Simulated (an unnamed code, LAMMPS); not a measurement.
# Glassy 81SiO2-7Na2O-7CaO-4ZnO (mol %) (78 atoms): where an added charge goes

Does an extra electron or hole in glassy 81SiO2-7Na2O-7CaO-4ZnO (mol %) (78 atoms) stay spread out, or do the atoms trap it?

Program: the unnamed code. Level of theory: Kohn-Sham DFT, RPBE, PAW (set soft_2), plane waves. Results are calculated unless marked as measured.

## 1. Starting point

The cell holds 78 atoms: 22 Si, 4 Na, 2 Ca, 1 Zn and 49 O. Cell: a = 10.123 Å, b = 10.123 Å, c = 10.123 Å, α = 90.0°, β = 90.0°, γ = 90.0°. 78 atoms (22 Si, 4 Na, 2 Ca, 1 Zn, 49 O) placed at random at 2.4 g/cm³, melted at 4000 K for 10 ps at fixed volume with the Morse and Coulomb pair potential with partial charges (Pedone, Malavasi, Menziani, Cormack and Segre, J. Phys. Chem. B 110, 11780 (2006)). Quenched from 4000 K to 300 K at 1000 K/ps and fixed volume, held 10 ps at zero pressure.

What the set-up can't give: The quench rate of 1000 K/ps is orders of magnitude faster than experiment, which tends to freeze in extra defects. The starting topology of bonds comes from the classical model, and needn't be the one that DFT or experiment would give. Only the Γ point is sampled, in a cell whose shortest periodic width is 10 Å.

## 2. Single point at the start

The forces at the start show how far the geometry lies from a minimum of this functional.

The input, input.yaml:

```yaml
crystal:
  lattice:
    - [10.12295, 0.0, 0.0]
    - [0.0, 10.12295, 0.0]
    - [0.0, 0.0, 10.12295]
  atoms:
    - { symbol: Si, position: [0.04041, 0.68723, 0.4287] }
    - { symbol: Si, position: [0.21621, 0.47794, 0.01662] }
    - { symbol: Si, position: [0.2921, 0.59967, 0.56613] }
    - { symbol: Si, position: [0.08277, 0.74507, 0.12786] }
    - { symbol: Si, position: [0.0775, 0.28546, 0.32426] }
    - { symbol: Si, position: [0.87443, 0.6614, 0.96301] }
    - { symbol: Si, position: [0.84567, 0.53076, 0.56033] }
    - { symbol: Si, position: [0.07499, 0.56604, 0.77112] }
    - { symbol: Si, position: [0.71809, 0.02371, 0.31944] }
    - { symbol: Si, position: [0.82935, 0.1127, 0.03752] }
    - { symbol: Si, position: [0.4411, 0.95951, 0.16288] }
    - { symbol: Si, position: [0.24255, 0.18484, 0.11187] }
    - { symbol: Si, position: [0.30872, 0.28818, 0.53868] }
    - { symbol: Si, position: [0.09643, 0.99199, 0.93094] }
    - { symbol: Si, position: [0.48434, 0.80398, 0.40711] }
    - { symbol: Si, position: [0.82648, 0.22532, 0.50053] }
    - { symbol: Si, position: [0.88222, 0.40564, 0.1375] }
    - { symbol: Si, position: [0.49892, 0.47712, 0.90757] }
    - { symbol: Si, position: [0.22349, 0.03387, 0.65369] }
    - { symbol: Si, position: [0.62709, 0.21913, 0.82279] }
    - { symbol: Si, position: [0.52154, 0.9709, 0.65295] }
    - { symbol: Si, position: [0.64477, 0.68131, 0.74597] }
    - { symbol: Na, position: [0.57396, 0.43645, 0.54627] }
    - { symbol: Na, position: [0.53948, 0.24507, 0.25606] }
    - { symbol: Na, position: [0.9473, 0.27869, 0.80616] }
    - { symbol: Na, position: [0.3516, 0.78439, 0.85879] }
    - { symbol: Ca, position: [0.02391, 0.98288, 0.3492] }
    - { symbol: Ca, position: [0.87192, 0.90928, 0.64523] }
    - { symbol: Zn, position: [0.63445, 0.58516, 0.20306] }
    - { symbol: O, position: [0.21308, 0.62909, 0.70469] }
    - { symbol: O, position: [0.87418, 0.52009, 0.02751] }
    - { symbol: O, position: [0.15938, 0.61038, 0.08985] }
    - { symbol: O, position: [0.71647, 0.15599, 0.39685] }
    - { symbol: O, position: [0.96087, 0.21942, 0.40857] }
    - { symbol: O, position: [0.01112, 0.40051, 0.22449] }
    - { symbol: O, position: [0.53509, 0.91984, 0.50116] }
    - { symbol: O, position: [0.24782, 0.20077, 0.6549] }
    - { symbol: O, position: [0.81102, 0.93121, 0.40986] }
    - { symbol: O, position: [0.51146, 0.31702, 0.87353] }
    - { symbol: O, position: [0.43063, 0.23621, 0.47554] }
    - { symbol: O, position: [0.25301, 0.34431, 0.10383] }
    - { symbol: O, position: [0.8082, 0.38353, 0.52449] }
    - { symbol: O, position: [0.59718, 0.82938, 0.71226] }
    - { symbol: O, position: [0.57591, 0.11551, 0.70928] }
    - { symbol: O, position: [0.06224, 0.76013, 0.28869] }
    - { symbol: O, position: [0.92448, 0.74756, 0.07939] }
    - { symbol: O, position: [0.34485, 0.4511, 0.5819] }
    - { symbol: O, position: [0.11892, 0.44766, 0.88841] }
    - { symbol: O, position: [0.37169, 0.97445, 0.68546] }
    - { symbol: O, position: [0.81988, 0.04947, 0.17953] }
    - { symbol: O, position: [0.18023, 0.10995, 0.99381] }
    - { symbol: O, position: [0.13758, 0.86973, 0.04055] }
    - { symbol: O, position: [0.91592, 0.59682, 0.43873] }
    - { symbol: O, position: [0.58577, 0.53474, 0.02513] }
    - { symbol: O, position: [0.75659, 0.69759, 0.86278] }
    - { symbol: O, position: [0.00279, 0.66816, 0.8587] }
    - { symbol: O, position: [0.37726, 0.11628, 0.15339] }
    - { symbol: O, position: [0.17005, 0.01575, 0.51609] }
    - { symbol: O, position: [0.43463, 0.89441, 0.03124] }
    - { symbol: O, position: [0.85322, 0.1432, 0.62315] }
    - { symbol: O, position: [0.72524, 0.6121, 0.62187] }
    - { symbol: O, position: [0.88983, 0.26244, 0.06403] }
    - { symbol: O, position: [0.19184, 0.3151, 0.43044] }
    - { symbol: O, position: [0.13658, 0.17004, 0.23295] }
    - { symbol: O, position: [0.9438, 0.0258, 0.95419] }
    - { symbol: O, position: [0.73716, 0.33323, 0.79126] }
    - { symbol: O, position: [0.7524, 0.42031, 0.22058] }
    - { symbol: O, position: [0.40344, 0.70412, 0.51755] }
    - { symbol: O, position: [0.57959, 0.7053, 0.33174] }
    - { symbol: O, position: [0.97095, 0.51947, 0.66764] }
    - { symbol: O, position: [0.17768, 0.60693, 0.44869] }
    - { symbol: O, position: [0.38132, 0.86305, 0.2896] }
    - { symbol: O, position: [0.12888, 0.97964, 0.7757] }
    - { symbol: O, position: [0.53532, 0.58696, 0.78917] }
    - { symbol: O, position: [0.34934, 0.50946, 0.94638] }
    - { symbol: O, position: [0.69946, 0.13463, 0.94676] }
    - { symbol: O, position: [0.02606, 0.77997, 0.54812] }
    - { symbol: O, position: [0.58126, 0.99114, 0.24614] }
kpoints:
  mp_grid: { grid: [1, 1, 1] }
hamiltonian:
  xc: rpbe
scf:
  occupations: { method: fixed }
output:
  forces: true
```

Launch:

```
dft run input.yaml --threads 4 --pin off --max-ram 8192MiB --backend cpu --events-out ev --progress --plain --runs-dir out
```

Numbers of over 12 decimals in the logs are rounded to 6 here.

Output:

```text
[...]
Pseudopotentials: kind: paw
Pseudopotential: Si, paw, valence charge 4, recommended cutoff 420 eV (normal), Si.paw
Pseudopotential: Na, paw, valence charge 9, recommended cutoff 420 eV (normal), Na.paw
Pseudopotential: Ca, paw, valence charge 10, recommended cutoff 420 eV (normal), Ca.paw
Pseudopotential: Zn, paw, valence charge 12, recommended cutoff 420 eV (normal), Zn.paw
Pseudopotential: O, paw, valence charge 6, recommended cutoff 420 eV (normal), O.paw
[... 5 lines on functional and potentials left out ...]
Crystal: 78 atoms, lattice volume = 1037.340 Å³
Basis set: ecut = 420 eV, 20341 PW (Γ), exchange–correlation on 144×144×144 points (8 copies of the dense FFT grid, shifted against one another)
Bands: 303, of which v1, the nominal top of the filled ones, is band 225 counted from 1 (224 counted from 0)
Symmetry: 1 space group operations
Space group: P1 (ITA 1), of the structure as read, at distance tolerance 1.0e-4 Å
k-points: 1
[... 16 lines on functional and potentials left out ...]
Initial density: superposition of atomic densities (neutral atoms: chi_scale 0, normalization atom), corrected by the library's trained network
Initial wavefunctions: pseudopotential atomic-orbital guess
[...]
SCF iter   1: F=—  HF=-54941.178603 eV  |F-HF|=—  |Δ(HF+E_count)|=         —  Δρ=4.64e-3  dr2=2.89e-1  ethr=1.77e-3  ⟨swp⟩=5.0  Hψ=1089  notcnv=0  defer=76
preconditioner: auto → Resta (q_TF=auto, 2.374 Å⁻¹)  ε∞=3.0  [insulator: Δε(μ)=2.837 eV  Ē_g=17.034 eV  n_scr=250 (ndim 8)  ℏωp=24.1 eV  f_vac=0.140  ε∞_Penn≈3.0]
SCF iter   2: F=—  HF=-54941.134072 eV  |F-HF|=—  |Δ(HF+E_count)|=   4.45e-2  Δρ=2.46e-3  dr2=5.38e-2  ethr=6.43e-5  ⟨swp⟩=2.0  Hψ=471  notcnv=0  defer=76
SCF iter   3: F=—  HF=-54941.132761 eV  |F-HF|=—  |Δ(HF+E_count)|=   1.31e-3  Δρ=1.05e-3  dr2=1.69e-2  ethr=1.20e-5  ⟨swp⟩=3.0  Hψ=390  notcnv=0  defer=65
automatic band count: iteration 3 solves 292 bands in place of 303: the levels show a gap, and the empty bands left out lie too high to hold charge; the band table lists the bands solved (type scf.n_extra_bands for more)
SCF iter   4: F=—  HF=-54941.132539 eV  |F-HF|=—  |Δ(HF+E_count)|=   2.22e-4  Δρ=4.34e-4  dr2=1.83e-3  ethr=3.75e-6  ⟨swp⟩=3.0  Hψ=389  notcnv=0  defer=65
SCF iter   5: F=—  HF=-54941.132616 eV  |F-HF|=—  |Δ(HF+E_count)|=   7.69e-5  Δρ=1.72e-4  dr2=3.07e-4  ethr=4.07e-7  ⟨swp⟩=2.0  Hψ=455  notcnv=0  defer=65
[...]
SCF iter   9: F=—  HF=-54941.133961 eV  |F-HF|=—  |Δ(HF+E_count)|=   1.53e-6  Δρ=5.18e-6  dr2=2.43e-7  ethr=2.51e-10  ⟨swp⟩=2.0  Hψ=451  notcnv=0  defer=65
SCF iter  10: F=-54941.133961 eV  HF=-54941.133961 eV  |F-HF|=2.45e-8  |Δ(HF+E_count)|=   1.39e-7  Δρ=1.57e-6  dr2=2.47e-8  ethr=2.22e-11  ⟨swp⟩=5.0  Hψ=906  notcnv=0
SCF 1 converged in 10 iterations: F = -54941.133961 eV  dr2 = 2.47e-8
[...]
SCF converged after 10 iterations
Free energy (F): -54941.133961 eV
Harris-Foulkes:  -54941.133961 eV  (|F-HF|=2.45e-8)
Internal energy: -54941.133961 eV  (E = F + TS)
E sigma→0 (E₀):  -54941.133961 eV
Fermi energy:    5.179961 eV
--- Per-component energies (eV) ---
[...]
Σ components = -54941.133961   (vs F -54941.133961, Δ=0.00e0)
--- Forces (eV/Å), atoms counted from 1 ---
  atom   1  Si     2.85891131    -0.47880401     1.31740953
  atom   2  Si    -1.28097680    -1.02620145    -0.32771723
  atom   3  Si    -1.73001455     0.17326243    -2.17614236
  atom   4  Si    -1.33196030    -0.25278086    -0.71924802
[...]
atom  78  O      0.35386860     0.69510189    -0.52574459
  max |Σ_I F_I| component: 6.20e-5 eV/Å
```

It took 7.2 s on 4 threads of Intel Xeon Platinum 8488C (Sapphire Rapids), shared host; peak memory 1.3 GiB.

In the SCF lines HF is the Harris–Foulkes energy and dr2 the Hartree energy of the density residual, in eV; the loop may stop once dr2 is under the threshold and the program's other checks hold. Hψ counts applications of the Hamiltonian.

The r.m.s. force at the start is 1.5 eV/Å.

## 3. Relaxation

The atoms are relaxed in the fixed cell, aiming at the force tolerance of the input.

The input, input.yaml:

```yaml
crystal:
  lattice:
    - [10.12295, 0.0, 0.0]
    - [0.0, 10.12295, 0.0]
    - [0.0, 0.0, 10.12295]
  atoms:
    [... the 78 atom lines of step 2 ...]
kpoints:
  mp_grid: { grid: [1, 1, 1] }
hamiltonian:
  xc: rpbe
scf:
  occupations: { method: fixed }
output:
  forces: true
relax:
  f_tol: 0.05
  max_steps: 120
```

Output:

```text
[...]
Crystal: 78 atoms, lattice volume = 1037.340 Å³
Basis set: ecut = 420 eV, 20341 PW (Γ), exchange–correlation on 144×144×144 points (8 copies of the dense FFT grid, shifted against one another)
Bands: 303, of which v1, the nominal top of the filled ones, is band 225 counted from 1 (224 counted from 0)
Symmetry: 1 space group operations
[...]
k-points: 1
[...]
SCF iter   1: F=—  HF=-54941.178610 eV  |F-HF|=—  |Δ(HF+E_count)|=         —  Δρ=4.64e-3  dr2=2.89e-1  ethr=1.77e-3  ⟨swp⟩=5.0  Hψ=1089  notcnv=0  defer=76
[...]
SCF iter   7: F=-54941.133958 eV  HF=-54941.133953 eV  |F-HF|=4.26e-6  |Δ(HF+E_count)|=   4.17e-6  Δρ=2.46e-5  dr2=5.76e-6  ethr=1.39e-8  ⟨swp⟩=4.0  Hψ=865  notcnv=0
SCF 1 converged in 7 iterations: F = -54941.133958 eV  dr2 = 5.76e-6
[...]
relax step   1: F+E_penalty+E_count = -54941.13395751 eV  Δ(F+E_penalty+E_count) = +0.000e0 eV  max|allowed force component| = 4.928e0 eV/Å  Δτ_max = 0.0000 Å  (7 SCF iters, dr2 threshold 6.25e-5 eV, accepted)
[... from here on, the SCF cycles and remarks between the steps are left out ...]
relax step   2: F+E_penalty+E_count = -54945.12750002 eV  Δ(F+E_penalty+E_count) = -3.994e0 eV  max|allowed force component| = 2.712e0 eV/Å  Δτ_max = 0.1956 Å  (7 SCF iters, dr2 threshold 1.00e-4 eV, accepted)
relax step   3: F+E_penalty+E_count = -54947.98400068 eV  Δ(F+E_penalty+E_count) = -2.857e0 eV  max|allowed force component| = 8.085e-1 eV/Å  Δτ_max = 0.1968 Å  (7 SCF iters, dr2 threshold 1.00e-4 eV, accepted)
relax step   4: F+E_penalty+E_count = -54948.53017968 eV  Δ(F+E_penalty+E_count) = -5.462e-1 eV  max|allowed force component| = 5.115e-1 eV/Å  Δτ_max = 0.1949 Å  (6 SCF iters, dr2 threshold 5.81e-5 eV, accepted)
relax step   5: F+E_penalty+E_count = -54948.80934946 eV  Δ(F+E_penalty+E_count) = -2.792e-1 eV  max|allowed force component| = 3.479e-1 eV/Å  Δτ_max = 0.1950 Å  (7 SCF iters, dr2 threshold 2.32e-5 eV, accepted)
relax step   6: F+E_penalty+E_count = -54948.96603021 eV  Δ(F+E_penalty+E_count) = -1.567e-1 eV  max|allowed force component| = 4.109e-1 eV/Å  Δτ_max = 0.2000 Å  (6 SCF iters, dr2 threshold 4.84e-5 eV, accepted)
relax step   7: F+E_penalty+E_count = -54949.05027076 eV  Δ(F+E_penalty+E_count) = -8.424e-2 eV  max|allowed force component| = 2.098e-1 eV/Å  Δτ_max = 0.1216 Å  (6 SCF iters, dr2 threshold 7.82e-5 eV, accepted)
relax step   8: F+E_penalty+E_count = -54949.10317680 eV  Δ(F+E_penalty+E_count) = -5.291e-2 eV  max|allowed force component| = 1.758e-1 eV/Å  Δτ_max = 0.0694 Å  (6 SCF iters, dr2 threshold 1.15e-5 eV, accepted)
relax step   9: F+E_penalty+E_count = -54949.14583824 eV  Δ(F+E_penalty+E_count) = -4.266e-2 eV  max|allowed force component| = 1.351e-1 eV/Å  Δτ_max = 0.0946 Å  (7 SCF iters, dr2 threshold 8.06e-6 eV, accepted)
relax step  10: F+E_penalty+E_count = -54949.16683662 eV  Δ(F+E_penalty+E_count) = -2.100e-2 eV  max|allowed force component| = 1.361e-1 eV/Å  Δτ_max = 0.0788 Å  (6 SCF iters, dr2 threshold 1.08e-5 eV, accepted)
relax step  11: F+E_penalty+E_count = -54949.18308075 eV  Δ(F+E_penalty+E_count) = -1.624e-2 eV  max|allowed force component| = 1.852e-1 eV/Å  Δτ_max = 0.2000 Å  (7 SCF iters, dr2 threshold 1.09e-5 eV, accepted)
relax step  12: F+E_penalty+E_count = -54949.20331166 eV  Δ(F+E_penalty+E_count) = -2.023e-2 eV  max|allowed force component| = 1.001e-1 eV/Å  Δτ_max = 0.0526 Å  (5 SCF iters, dr2 threshold 3.43e-5 eV, accepted)
relax step  13: F+E_penalty+E_count = -54949.21074189 eV  Δ(F+E_penalty+E_count) = -7.430e-3 eV  max|allowed force component| = 7.531e-2 eV/Å  Δτ_max = 0.0202 Å  (6 SCF iters, dr2 threshold 2.92e-6 eV, accepted)
relax step  14: F+E_penalty+E_count = -54949.20785167 eV  Δ(F+E_penalty+E_count) = +2.890e-3 eV  max|allowed force component| = 2.735e-1 eV/Å  Δτ_max = 0.1525 Å  (10 SCF iters, rejected (line search))
relax step  15: F+E_penalty+E_count = -54949.22272674 eV  Δ(F+E_penalty+E_count) = -1.198e-2 eV  max|allowed force component| = 4.904e-2 eV/Å  Δτ_max = 0.0740 Å  (9 SCF iters, accepted)
relax step  16: F+E_penalty+E_count = -54949.23121931 eV  Δ(F+E_penalty+E_count) = -8.493e-3 eV  max|allowed force component| = 8.437e-2 eV/Å  Δτ_max = 0.0975 Å  (9 SCF iters, accepted)
relax step  17: F+E_penalty+E_count = -54949.23430274 eV  Δ(F+E_penalty+E_count) = -3.083e-3 eV  max|allowed force component| = 7.879e-2 eV/Å  Δτ_max = 0.0727 Å  (7 SCF iters, dr2 threshold 3.02e-6 eV, accepted)
relax step  18: F+E_penalty+E_count = -54949.23725758 eV  Δ(F+E_penalty+E_count) = -2.955e-3 eV  max|allowed force component| = 4.938e-2 eV/Å  Δτ_max = 0.0187 Å  (5 SCF iters, dr2 threshold 5.41e-6 eV, accepted)
relax step  19: F+E_penalty+E_count = -54949.23725816 eV  Δ(F+E_penalty+E_count) = -5.815e-7 eV  max|allowed force component| = 4.946e-2 eV/Å  Δτ_max = 0.0000 Å  (4 SCF iters, accepted)
SCF converged after 4 iterations
Free energy (F): -54949.237258 eV
[...]
Internal energy: -54949.237258 eV  (E = F + TS)
E sigma→0 (E₀):  -54949.237258 eV
Fermi energy:    4.357597 eV
[...]
Σ components = -54949.237258   (vs F -54949.237258, Δ=0.00e0)
--- Forces (eV/Å), atoms counted from 1 ---
  atom   1  Si    -0.00096356     0.00619092     0.00558172
  atom   2  Si    -0.01992177    -0.00291010     0.00772488
  atom   3  Si     0.00982490     0.01032589     0.00120598
  atom   4  Si     0.00043255     0.00861157     0.01316260
[...]
atom  78  O      0.00017717     0.00954141    -0.00149114
  max |Σ_I F_I| component: 5.76e-5 eV/Å
--- Relaxed structure (19 steps of the walk, 18 accepted, 0 SCFs on fresh bases) ---
  F+E_penalty+E_count = -54949.23725816 eV   max|allowed force component| = 4.946e-2 eV/Å
  atoms:
    - { symbol: Si, position: [0.039973, 0.701634, 0.419953] }
    - { symbol: Si, position: [0.222179, 0.483766, -0.00386166] }
    - { symbol: Si, position: [0.275788, 0.604582, 0.560614] }
    - { symbol: Si, position: [0.082089, 0.751685, 0.111801] }
[...]
- { symbol: O, position: [0.593048, 1.005382, 0.239951] }
```

Run time: 77 s. Hardware: 4 threads; peak memory 1.3 GiB.

The relaxation converged after 19 steps, 8.10 eV below its start, with a largest force component of 0.049 eV/Å.

(Continued in part 2 of 5.)

[Logs are printed without paths, hosts, clocks, repeated set-up lines and the standing remarks that a program may print on its own settings, such as how far it seeks lower states.]

[Hosts, paths, dates, database ids (printed as entryN), source tags and the programs' standing remarks are cut or masked in the printed files.]
